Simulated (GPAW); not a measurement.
# Collinear magnetic orders of NiI2 with GPAW, part 2 of 2

Does NiI2 prefer parallel or opposed moments, or none?

GPAW 26.7.0; PBE with U = 6 eV on Ni d; plane waves with GPAW's PAW setups, scalar-relativistic.

So far. Step 2 (Run 1 (ferro +)): After 18 cycles the largest moment stands at 1.66 μB.

The database entry behind the starting cell differs from later determinations by our own check (an axis about 0.9 % short against later determinations), so it need not match the best structure at ambient conditions.

### Step 3. Start 2: antiferro q=(0,0,1/2) +-

Another pattern of signs weighs the neighbour shells otherwise.

This order needs a doubled cell of 6 atoms. Its mesh is chosen so that both cells sample the same points.

Input file order2.py:

```python
import json
import numpy as np
from ase import Atoms
from ase.parallel import paropen, parprint
from gpaw import GPAW

atoms = Atoms(['Ni', 'Ni', 'I', 'I', 'I', 'I'],
    cell=[[1.946, 1.12352362, 6.54466667],
         [-1.946, 1.12352362, 6.54466667],
         [0.0, -4.4940945, 13.08933333]],
    scaled_positions=[[0.0, 0.0, 0.0],
         [0.0, 0.0, 0.5],
         [0.25, 0.25, 0.125],
         [0.25, 0.25, 0.625],
         [0.75, 0.75, 0.375],
         [0.75, 0.75, 0.875]],
    pbc=True,
    magmoms=[2.0, -2.0, 0.0, 0.0, 0.0, 0.0])
atoms.calc = GPAW(mode={'name': 'pw', 'ecut': 550},
    xc='PBE',
    kpts={'size': (10, 10, 5), 'gamma': True},
    occupations={'name': 'fermi-dirac', 'width': 0.1},
    convergence={'density': 1e-05, 'energy': 1e-05},
    maxiter=200,
    setups={'Ni': ':d,6.0'},
    symmetry={'tolerance': 1e-4},
    txt='order2.txt')
e = atoms.get_potential_energy(force_consistent=True)
res = {'free_energy': e, 'energy_sigma0': atoms.get_potential_energy(), 'fermi_energy': atoms.calc.get_fermi_level()}
res['moments'] = atoms.get_magnetic_moments().tolist()
res['total'] = atoms.get_magnetic_moment()
parprint('site moments (muB):', np.round(res['moments'], 3))
parprint(f"total moment: {res['total']:.3f} muB")
parprint(f'free energy: {e:.6f} eV')
atoms.calc.write('order2.gpw')
with paropen('results.json', 'w') as f:
    json.dump(res, f)
```

Launch:

```sh
$ OMP_NUM_THREADS=1 mpirun -n 4 gpaw python order2.py > order2.log
```

What it wrote:

```text
UserWarning: The angles between your unit-cell vectors are 32.7, 32.7 and 32.7 degrees.  Results may be wrong!  Please Niggli-reduce your unit-cell so that the angles are closer to 90 degrees:

  from ase.build import niggli_reduce
  niggli_reduce(atoms)

UserWarning: The angles between your unit-cell vectors are 32.7, 32.7 and 32.7 degrees.  Results may be wrong!  Please Niggli-reduce your unit-cell so that the angles are closer to 90 degrees:

  from ase.build import niggli_reduce
  niggli_reduce(atoms)

UserWarning: The angles between your unit-cell vectors are 32.7, 32.7 and 32.7 degrees.  Results may be wrong!  Please Niggli-reduce your unit-cell so that the angles are closer to 90 degrees:

  from ase.build import niggli_reduce
  niggli_reduce(atoms)

UserWarning: The angles between your unit-cell vectors are 32.7, 32.7 and 32.7 degrees.  Results may be wrong!  Please Niggli-reduce your unit-cell so that the angles are closer to 90 degrees:

  from ase.build import niggli_reduce
  niggli_reduce(atoms)

site moments (muB): [ 1.66  -1.66   0.031 -0.031 -0.031  0.031]
total moment: 0.000 muB
free energy: -18.045910 eV

--- order2.txt ---
Input parameters:
  mode=PW(ecut=550),
  convergence={'density': 1e-05, 'energy': 1e-05},
  kpts=MonkhorstPack(size=(10, 10, 5), gamma=True),
  maxiter=200,
  occupations=Occupations(name='fermi-dirac', width=0.1),
  setups={'Ni': ':d,6.0'},
  symmetry=Symmetry(tolerance=0.0001),
  xc=XC(name='PBE')

Diagonalizing LCAO Hamiltonian
Converting LCAO to pw mode

       I

         I

       I

       Ni
         I

         Ni

Atoms  # Å, Bohr magnetons
|   | symbol |        x |         y |         z |    initial magnetic moments |
|---|--------|----------|-----------|-----------|-----------------------------|
| 0 |     Ni | 0.000000 |  0.000000 |  0.000000 | ( 0.0000,  0.0000,  2.0000) |
| 1 |     Ni | 0.000000 | -2.247047 |  6.544667 | ( 0.0000,  0.0000, -2.0000) |
| 2 |      I | 0.000000 | -0.000000 |  4.908500 | ( 0.0000,  0.0000,  0.0000) |
| 3 |      I | 0.000000 | -2.247047 | 11.453167 | ( 0.0000,  0.0000,  0.0000) |
| 4 |      I | 0.000000 | -0.000000 | 14.725500 | ( 0.0000,  0.0000,  0.0000) |
| 5 |      I | 0.000000 | -2.247047 | 21.270167 | ( 0.0000,  0.0000,  0.0000) |

Unit cell  # Å
| periodic |         x |         y |         z |   lengths |    angles |
|----------|-----------|-----------|-----------|-----------|-----------|
|      yes |  1.946000 |  1.123524 |  6.544667 |  6.919674 | 32.666915 |
|      yes | -1.946000 |  1.123524 |  6.544667 |  6.919674 | 32.666915 |
|      yes |  0.000000 | -4.494095 | 13.089333 | 13.839347 | 32.666915 |

Number of symmetries: 4

BZ-sampling:
  Number of BZ points: 500
  Number of IBZ points: 141

  Monkhorst-Pack size: [10, 10, 5]
  Monkhorst-Pack shift: [0.05, 0.05, 0.0]

Plane wave coefficients: 5058
Cutoff: 550.0 eV

Spin-components: 2 (collinear spins)
Bands:           40
Projectors:      32
Spin-degeneracy: 1
Datatype:        complex128

Parallelization:
  kpt:    4
  domain: 1
  band:   1

Density:
  Valence electrons: 60.0
  Components: 2
  Grid points: [40 40 75]
  Charge: 0.0  # |e|

Potential:
  Grid points: [40 40 75]

[... setups left out ...]
Reference energy: -856899.179560  # eV

eigensolver:
  PPCG
  Converge bands: occupied
  niter=2

density mixing:
  MSR1-Mixer
  Pratt-step length: 0.05
  Maximum mixing coefficient: 0.75
  Old densities: 10
  SVD Regularization: 0.005
  Good broyden scale: 1.0
  Trust region scale: 1.0
  Backstep threshold: 4.0
  History deletion threshold: 6.0
  Fourier metric: weight=20.0, sigma=0.015

occupation numbers:
  Fermi-Dirac:
    width: 0.1000  # eV

poisson solver:
  ecut: 4400.0  # eV

xc functional:
  name: PBE with 2 nearest neighbor stencil

convergence criteria:
- Maximum integral of absolute [dens]ity change: 1e-05 electrons / valence electron
- Maximum [total energy] change in last 3 cyles: 1e-05 eV / valence electron
- Maximum integral of absolute [eigenst]ate change: 4e-08 eV^2 / valence electron
maximum number of iterations: 200

SCF iterations
|iter     |      energy | eigst |  dens |  magmom |
|---------|-------------|-------|-------|---------|
|iter:   1|       0s |  -17.873209 | +0.15 |       |  +0.0000|
|iter:   2|      48s |  -14.751521 | -1.34 | -0.81 |  +0.0000|
|iter:   3|      97s |  -14.683535 | -1.29 | -0.96 |  +0.0000|
|iter:   4|     145s |  -15.344631 | -1.67 | -1.37 |  +0.0000|
|iter:   5|     193s |  -17.229784 | -1.34 | -1.49 |  +0.0000|
|iter:   6|     241s |  -18.007918 | -1.45 | -1.88 |  -0.0000|
|iter:   7|     289s |  -18.025461 | -3.05 | -1.85 |  +0.0000|
|iter:   8|     338s |  -18.045162 | -2.84 | -2.05 |  -0.0000|
|iter:   9|     386s |  -18.044937 | -3.35 | -2.32 |  +0.0000|
|iter:  10|     434s |  -18.045556 | -3.58 | -2.70 |  -0.0000|
|iter:  11|     483s |  -18.045739 | -4.87 | -2.92 |  +0.0000|
|iter:  12|     531s |  -18.045698c| -5.54 | -3.11 |  -0.0000|
|iter:  13|     579s |  -18.045743c| -5.21 | -3.26 |  -0.0000|
|iter:  14|     628s |  -18.045769c| -6.30 | -4.09 |  -0.0000|
|iter:  15|     676s |  -18.045813c| -5.88 | -4.32 |  +0.0000|
|iter:  16|     724s |  -18.045838c| -6.19 | -4.16 |  +0.0000|
|iter:  17|     773s |  -18.045849c| -6.77 | -4.40 |  +0.0000|
|iter:  18|     821s |  -18.045864c| -6.51 | -4.75 |  -0.0000|
|iter:  19|     870s |  -18.045879c| -6.36 | -4.74 |  -0.0000|
|iter:  20|     918s |  -18.045887c| -6.09 | -4.72 |  -0.0000|
|iter:  21|     967s |  -18.045887c| -6.98 | -4.95 |  +0.0000|
|iter:  22|     989s |  -18.045887c| -8.39c| -5.54c|  +0.0000|

Converged in 22 steps
Energy contributions relative to reference atoms: (reference = -856899.179560)

Energy contributions:
  Kinetic:          72.237643
  Coulomb:         -60.576105
  Zero:              0.015045
  External:          0.000000
  Xc:              -29.722447
  Entropy:          -0.000046
  Spinorbit:         0.000000
  ----------------------------
  Free energy:     -18.045910
  Extrapolated:    -18.045887

dipole moment: (-0.000000, -0.000041, -79.117368)  # |e|*Ang

Total magnetic moment: (0.000000, 0.000000, 0.000000)

Local magnetic moments
|        x |        y |         z |
|----------|----------|-----------|
| 0.000000 | 0.000000 |  1.660148 |  # Ni   0
| 0.000000 | 0.000000 | -1.660148 |  # Ni   1
| 0.000000 | 0.000000 |  0.030726 |  # I    2
| 0.000000 | 0.000000 | -0.030726 |  # I    3
| 0.000000 | 0.000000 | -0.030726 |  # I    4
| 0.000000 | 0.000000 |  0.030726 |  # I    5

Fermi level: 5.455
Eigenvalues  # (at kpt = [0.000, 0.000, 0.000])
| band index |      eig [eV] | occ [0-1] |      eig [eV] | occ [0-1] |
|------------|---------------|-----------|---------------|-----------|
|          0 |       -60.564 |     1.000 |       -60.564 |     1.000 |
|        ... |               |           |               |           |
|         22 |         2.530 |     1.000 |         2.530 |     1.000 |
|         23 |         2.992 |     1.000 |         2.992 |     1.000 |
|         24 |         3.150 |     1.000 |         3.150 |     1.000 |
|         25 |         4.028 |     1.000 |         4.028 |     1.000 |
|         26 |         4.196 |     1.000 |         4.196 |     1.000 |
|         27 |         4.253 |     1.000 |         4.253 |     1.000 |
|         28 |         4.419 |     1.000 |         4.419 |     1.000 |
|         29 |         4.420 |     1.000 |         4.420 |     1.000 |
|         30 |         6.800 |     0.000 |         6.800 |     0.000 |
|         31 |         6.813 |     0.000 |         6.813 |     0.000 |
|         32 |         8.010 |     0.000 |         8.010 |     0.000 |
|         33 |         8.383 |     0.000 |         8.383 |     0.000 |
|         34 |         9.379 |     0.000 |         9.379 |     0.000 |
|         35 |         9.562 |     0.000 |         9.562 |     0.000 |
|         36 |        11.173 |     0.000 |        11.173 |     0.000 |
|         37 |        11.174 |     0.000 |        11.174 |     0.000 |
|        ... |               |           |               |           |
|         39 |        12.583 |     0.000 |        12.583 |     0.000 |

Gap: 1.986 eV
Transition (v -> c):
  (s=1, k=140, n=29, [0.50, 0.50, 0.40]) -> (s=1, k=117, n=30, [0.50, 0.00, 0.40])
Direct/indirect transitions are different
Direct gap: 2.116 eV
Transition at: (s=1, k=101, n=29, [0.40, 0.20, -0.20])
```

It took 18 min on 4 MPI ranks of Arm Neoverse V2, shared host; peak memory 2.8 GiB.

Spin moment in the augmentation sphere by atom:

| atom | spin moment in the augmentation sphere (μB) |
| --- | --- |
| Ni1 | 1.66 |
| Ni2 | -1.66 |
| I3 | 0.03 |
| I4 | -0.03 |
| I5 | -0.03 |
| I6 | 0.03 |

This step gave:

| Quantity | Value |
| --- | --- |
| magnetization | 0 μB |
| final state | antiferromagnetic |

It lies 0.870 meV a seeded atom over the first start, and its largest moment is 1.66 μB against 1.66 μB.

### Step 4. Run 3 (no spin polarisation)

This run holds no moments, which gives a state to set the others against.

Input file nospin.py:

```python
import json
import numpy as np
from ase import Atoms
from ase.parallel import paropen, parprint
from gpaw import GPAW

atoms = Atoms(['Ni', 'I', 'I'],
    cell=[[1.946, 1.12352362, 6.54466667],
         [-1.946, 1.12352362, 6.54466667],
         [0.0, -2.24704725, 6.54466667]],
    scaled_positions=[[0.0, 0.0, 0.0],
         [0.25, 0.25, 0.25],
         [0.75, 0.75, 0.75]],
    pbc=True)
atoms.calc = GPAW(mode={'name': 'pw', 'ecut': 550},
    xc='PBE',
    kpts={'size': (10, 10, 10), 'gamma': True},
    occupations={'name': 'fermi-dirac', 'width': 0.1},
    convergence={'density': 1e-05, 'energy': 1e-05},
    maxiter=200,
    setups={'Ni': ':d,6.0'},
    symmetry={'tolerance': 1e-4},
    txt='nospin.txt')
e = atoms.get_potential_energy(force_consistent=True)
res = {'free_energy': e, 'energy_sigma0': atoms.get_potential_energy(), 'fermi_energy': atoms.calc.get_fermi_level()}
parprint(f'free energy: {e:.6f} eV')
atoms.calc.write('nospin.gpw')
with paropen('results.json', 'w') as f:
    json.dump(res, f)
```

Launch:

```sh
$ OMP_NUM_THREADS=1 mpirun -n 4 gpaw python nospin.py > nospin.log
```

What it wrote:

```text
UserWarning: The angles between your unit-cell vectors are 32.7, 32.7 and 32.7 degrees.  Results may be wrong!  Please Niggli-reduce your unit-cell so that the angles are closer to 90 degrees:

  from ase.build import niggli_reduce
  niggli_reduce(atoms)

[...]
|          0 |       -56.706 |     2.000 |
|        ... |               |           |
|          6 |         1.944 |     2.000 |
|          7 |         1.944 |     2.000 |
|          8 |         2.350 |     2.000 |
|          9 |         2.565 |     2.000 |
[...]
|         16 |         8.534 |     0.000 |
|         17 |         9.435 |     0.000 |
|         18 |        11.456 |     0.000 |
|         19 |        11.456 |     0.000 |

No gap
No difference between direct/indirect transitions

[key lines of the parts left out:]
Free energy:      -7.060436
Converged in 14 steps
dipole moment: (-0.000000, 0.000000, -38.363937)  # |e|*Ang
Fermi level: 4.977
```

The job ended after 66 s (4 MPI ranks; peak memory 1.1 GiB; 4.4 min of CPU time).

This step gave:

```yaml
final_state: non-magnetic (no spin polarisation)
```

It lies 1963 meV a seeded atom over the first start.

### Step 5. Ranking

These are free energies at a smearing of 0.1 eV, so its entropy term is in the differences. They are divided by the number of seeded atoms, so that cells of unlike size compare. Wavevectors q in the names are fractions of the reciprocal vectors of the first run's cell.

Orders:

```csv
start,final state,typed order kept,energy over the lowest (meV a seeded atom),largest site moment (μB),net moment (μB a primitive cell),mesh matched,CPU time (s)
ferro +,ferromagnetic,yes,0,1.66,2,yes,676.6
"antiferro q=(0,0,1/2) +-",antiferromagnetic,yes,0.8698,1.66,0,yes,4224
no spin polarisation,non-magnetic,-,1963,0,0,yes,265.5
```

### Step 6. Summary of results

```
lowest state found                      : ferromagnetic (typed ferro +)
largest site moment                     : 1.66 μB
next state                              : antiferromagnetic, 0.870 meV a seeded atom higher
run without spin seeds, over the lowest : 1963 meV a seeded atom
```

What this shows: The lowest state found is ferromagnetic, reached from the start ferro +, with moments up to 1.66 μB. The two lowest states lie so close that the mesh, the functional or spin–orbit coupling could swap them. Under a U a spinless open shell is left with part-filled orbitals, which the U penalises, so its energy is no clean measure of what the moments gain. This is the lowest of 3 finished starts, no proof of the ground state.

[Logs and program files are shortened in this print: banners, set-up blocks, solver, clock and traceback lines can be left out without a mark of their own.]

[Logs are printed without paths, hosts, clocks, repeated set-up lines and the standing remarks that a program may print on its own settings, such as how far it seeks lower states.]

[Hosts, paths, dates, database ids (printed as entryN), source tags and the programs' standing remarks are cut or masked in the printed files.]

[Where a cell is said to come from a database of computed structures, the database is the Materials Project.]
